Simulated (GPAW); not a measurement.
# Cubic SrTiO₃: rise of the electronic dielectric function over the RPA from a bootstrap long-range kernel

Cubic strontium titanate is a common substrate for oxide films, and fitting the optics of such a stack needs its refractive index. The random-phase approximation (RPA) leaves out the attraction between the excited electron and its hole. A kernel $-\alpha/q^2$ puts it back in the simplest way. How much does it raise the dielectric function, at zero frequency and at a photon energy below the absorption edge? The first attempt below contains an error, which a check exposes and which is then put right.

"Zero frequency" here means that the electrons respond while the nuclei stand still. The soft polar mode of SrTiO₃ makes the true low-frequency constant far larger, and that part is not meant.

## From the Dyson equation to a closed form

In atomic units, let $\bar v$ be the Coulomb interaction without its long-range term $v_0=4\pi/q^2$. The response $\bar\chi$, a matrix in the reciprocal-lattice vectors $\mathbf G$, obeys

$$\bar\chi=\chi_0+\chi_0(\bar v+f_{xc})\bar\chi,\qquad \varepsilon=1-v_0\bar\chi_{00}.$$

Multiplying by the inverse matrices gives $\bar\chi^{-1}=\chi_0^{-1}-\bar v-f_{xc}$. The first two terms on the right are the inverse of the RPA response, so

$$\bar\chi_{00}=\bar\chi^{RPA}_{00}+\sum_{\mathbf G\mathbf G'}\bar\chi^{RPA}_{0\mathbf G}\,f_{xc,\mathbf G\mathbf G'}\,\bar\chi_{\mathbf G'0}.$$

The first approximation is to let the kernel act on the head, $\mathbf G=\mathbf G'=0$, alone. One term of the sum survives, and

$$\frac{1}{\bar\chi_{00}}=\frac{1}{\bar\chi^{RPA}_{00}}-f_{xc}.$$

With $\bar\chi_{00}=-(q^2/4\pi)(\varepsilon-1)$, the same relation for the RPA, and $f_{xc}=-\alpha/q^2$, this becomes

$$\frac{1}{\varepsilon-1}=\frac{1}{\varepsilon_{RPA}-1}-\frac{\alpha}{4\pi},\qquad \varepsilon-1=\frac{\varepsilon_{RPA}-1}{1-\frac{\alpha}{4\pi}(\varepsilon_{RPA}-1)}.$$

The bootstrap condition fixes the strength from the static response, $f_{xc}=\varepsilon^{-1}(0)/\chi_0(0)$. Since $\chi_0(0)=-(q^2/4\pi)(\varepsilon_{IP}(0)-1)$, where $\varepsilon_{IP}$ is the independent-particle constant,

$$\frac{\alpha}{4\pi}=\frac{1}{\varepsilon(0)\,x_0},\qquad x_0=\varepsilon_{IP}(0)-1.$$

Write $x=\varepsilon_{RPA}(0)-1$, insert this $\alpha$ in the static relation and multiply by $\varepsilon x x_0(\varepsilon-1)$:

$$\varepsilon x x_0=(\varepsilon-1)(\varepsilon x_0-x)\;\Rightarrow\; x_0\varepsilon^2-(x+x_0+xx_0)\varepsilon+x=0.$$

At $\varepsilon=1$ the left side equals $-xx_0$, which is negative, so one root lies on each side of 1. A static constant below 1 is unphysical, and the larger root is taken.

If one also sets $x_0\approx x$, the equation shortens to $(\varepsilon-1)^2=\varepsilon x$. For large $x$ its root tends to $x+2$, one unit above the RPA. Where the response is large and local fields are weak, the static rise therefore depends little on the substance.

The second approximation is to use the static $\alpha$ at every photon energy.

## Data

The inputs are computed with the LDA and a scissors shift, at a measured cell. The starting structure came from the Crystallography Open Database.

| quantity | symbol | value | unit | origin |
| --- | --- | --- | --- | --- |
| origin of the cell | $\text{cell}$ | measured (diffraction) | – | structure |
| k-point mesh of the calculation | $\mathbf{k}$ | 10×10×10 | – | setting of the run |
| cutoff for local fields | $E_{LF}$ | 60 | eV | setting of the run |
| Lorentzian broadening of the spectrum | $\eta$ | 0.1 | eV | setting of the run |
| least direct gap on the mesh, scissors shift included | $E_g^{dir}$ | 3.168 | eV | computed [1] |
| scissors shift in both calculations | $\Delta$ | 1 | eV | chosen condition |
| static RPA dielectric constant with local fields | $\varepsilon_{RPA}(0)$ | 5.082 | – | computed [2] |
| photon energy below the edge | $E_b$ | 2.206 | eV | chosen condition |
| RPA ε₁ there | $\varepsilon_{RPA}(E_b)$ | 5.720 | – | computed [2] |
| static constant without local fields (independent particles) | $\varepsilon_{IP}(0)$ | 5.257 | – | computed [2] |

[1] Computed: GPAW 26.7.0, DFT, LDA, plane-wave PAW (GPAW data sets), scalar-relativistic, bands on a dense mesh at fixed density.

[2] Computed: GPAW 26.7.0, DFT, LDA, plane-wave PAW (GPAW data sets), scalar-relativistic, linear-response TDDFT, optical limit.

## The static constant

The two susceptibilities are

$$x=5.082-1=4.082,\qquad x_0=5.257-1=4.257.$$

The short form, with $x_0\approx x$, gives

$$\varepsilon^{(1)}(0)=1+\frac{4.082}{2}+\sqrt{\frac{4.082^2}{4}+4.082}=1+2.041+2.872=5.913.$$

Keeping $x_0$, the linear coefficient is

$$b=4.082+4.257+4.082\times4.257=25.72,$$

and the larger root is

$$\varepsilon(0)=\frac{25.72+\sqrt{25.72^2-4\times4.082\times4.257}}{2\times4.257}=\frac{25.72+24.33}{2\times4.257}=5.879.$$

The rise over the RPA and the strength of the kernel follow:

$$\delta\varepsilon=5.879-5.082=0.797,\qquad \alpha=\frac{4\pi}{5.879\times4.257}=0.502.$$

## Below the edge: first attempt

The chosen photon energy, 2.206 eV, lies 0.962 eV below the least direct gap. The head equation, solved for the response, reads

$$\bar\chi_{00}=\frac{\bar\chi^{RPA}_{00}}{1-f_{xc}\,\bar\chi^{RPA}_{00}}.$$

The RPA response is $-(q^2/4\pi)(\varepsilon_{RPA}-1)$ and the kernel has strength $\alpha/q^2$. The denominator is then $1+(\alpha/4\pi)(\varepsilon_{RPA}-1)$, and

$$\varepsilon(E_b)=1+\frac{5.720-1}{1+0.502\times(5.720-1)/(4\pi)}=1+\frac{4.720}{1.1886}=4.971.$$

## The check and the repair

This value is below the RPA's 5.720, although the same kernel raised the static constant. It is also below the static 5.879, whereas in a transparent region $\varepsilon_1$ must grow with photon energy.

The fault is the sign of the kernel. The positive strength $\alpha/q^2$ was inserted where $f_{xc}=-\alpha/q^2$ belongs, which turned the electron–hole attraction into a repulsion. An attraction makes the system easier to polarise. With the right sign the two minus signs cancel in $f_{xc}\bar\chi^{RPA}_{00}$, and the denominator falls below 1:

$$\varepsilon(E_b)=1+\frac{5.720-1}{1-0.502\times(5.720-1)/(4\pi)}=1+\frac{4.720}{0.8114}=6.817.$$

The rise at this energy is $6.817-5.720=1.097$, more than at zero frequency, because a larger $\varepsilon_{RPA}$ both raises the numerator and shrinks the denominator. With absorption neglected, the refractive index is

$$n(E_b)=\sqrt{6.817}=2.611.$$

A bound exciton would appear as a pole below the edge, where the denominator vanishes:

$$\varepsilon_c=1+\frac{4\pi}{\alpha}=1+\frac{4\pi}{0.502}=26.0.$$

The RPA value at 2.206 eV is far from this. The RPA function also stays finite at the band edge of a three-dimensional crystal, so a weak kernel need not bind anything.

| step | symbol | value | unit |
| --- | --- | --- | --- |
| static RPA susceptibility | $x$ | 4.082 | – |
| independent-particle susceptibility | $x_0$ | 4.257 | – |
| static constant, bootstrap with ε₀ ≈ ε_RPA | $\varepsilon^{(1)}(0)$ | 5.913 | – |
| linear coefficient of the quadratic | $b$ | 25.72 | – |
| static constant, bootstrap with ε₀ kept | $\varepsilon(0)$ | 5.879 | – |
| strength of the kernel | $\alpha$ | 0.502 | – |
| rise over the RPA | $\delta\varepsilon$ | 0.797 | – |
| ε₁ at the chosen energy with the kernel | $\varepsilon(E_b)$ | 6.817 | – |
| refractive index there | $n(E_b)$ | 2.611 | – |
| RPA ε₁ needed for a bound exciton | $\varepsilon_c$ | 26.0 | – |

## Against the full matrix solution

| quantity | this estimate | held against | unit | estimate less reference |
| --- | --- | --- | --- | --- |
| static constant, against the full matrix solution with the kernel on all reciprocal-lattice vectors | 5.879 | 5.884 (a) | – | −0.0050 (−0.1 %) |
| static constant with ε₀ ≈ ε_RPA, same reference | 5.913 | 5.884 (a) | – | +0.029 (+0.5 %) |
| rise over the RPA | 0.797 | 0.802 (a) | – | −0.0050 (−0.6 %) |
| ε₁ below the edge | 6.817 | 6.825 (a) | – | −0.0080 (−0.1 %) |

(a) Full calculation, as in [2].

The reference is a fuller calculation, not a measurement. It solves the same Dyson equation with the kernel on all reciprocal-lattice vectors. Both sides share the LDA bands, the scissors shift and the kernel, so the close agreement tests the head-only step and says nothing about whether the kernel is right for SrTiO₃.

The small shortfall can be argued from the local fields. At finite $\mathbf G$ a kernel of the same form cancels a share $\alpha/4\pi$, about 4 %, of the Coulomb repulsion. Local fields lower the static constant by $5.257-5.082=0.175$. Giving back up to 4 % of that raises it by several thousandths, which is the sign and size of the miss. The short form errs the other way because the smaller $x$ in the kernel's denominator makes $\alpha$ too large.

## What the result is worth for SrTiO₃

The bootstrap kernel raises the computed electronic constant by about 0.8 at zero frequency and 1.1 at 2.206 eV. For the index of a real crystal this is too much: measured indices in the visible lie clearly below 2.611 and nearer to the RPA with the same shift. Part of the excess may come from the chosen shift of 1 eV, which leaves the direct gap smaller than the measured one; a larger shift would lower $\varepsilon_{RPA}$ and the result with it. The bootstrap recipe, with its nearly fixed rise, and the LDA bands are further suspects. These numbers do not separate them.

In general, a single static $\alpha$ can move absorption strength to lower energy but cannot produce a series of bound excitons.

The same law, fed with the complex RPA function above the edge, gives the absorption spectrum. Set against a measured spectrum, it would test whether the kernel moves strength to the right energies, which a static constant cannot show.

Wall times in the study that this comes from, which may hold more runs than are used here (GPAW, LDA, SrTiO3, 5 atoms, cutoff 450 eV), all on 1 thread of Intel Xeon 6975P-C (Granite Rapids), shared host:

| run | k-mesh | local-field cutoff | runs | wall time |
| --- | --- | --- | --- | --- |
| SCF | 6×6×6 | – | 1 | 6.4 s |
| states at fixed density | 10×10×10 | – | 1 | 25 s |
| dielectric function | 10×10×10 | 60 eV | 2 | 7.8 to 8.7 s each |

Each time is that of one step. Some steps read the files of earlier runs, which need not all be listed here.
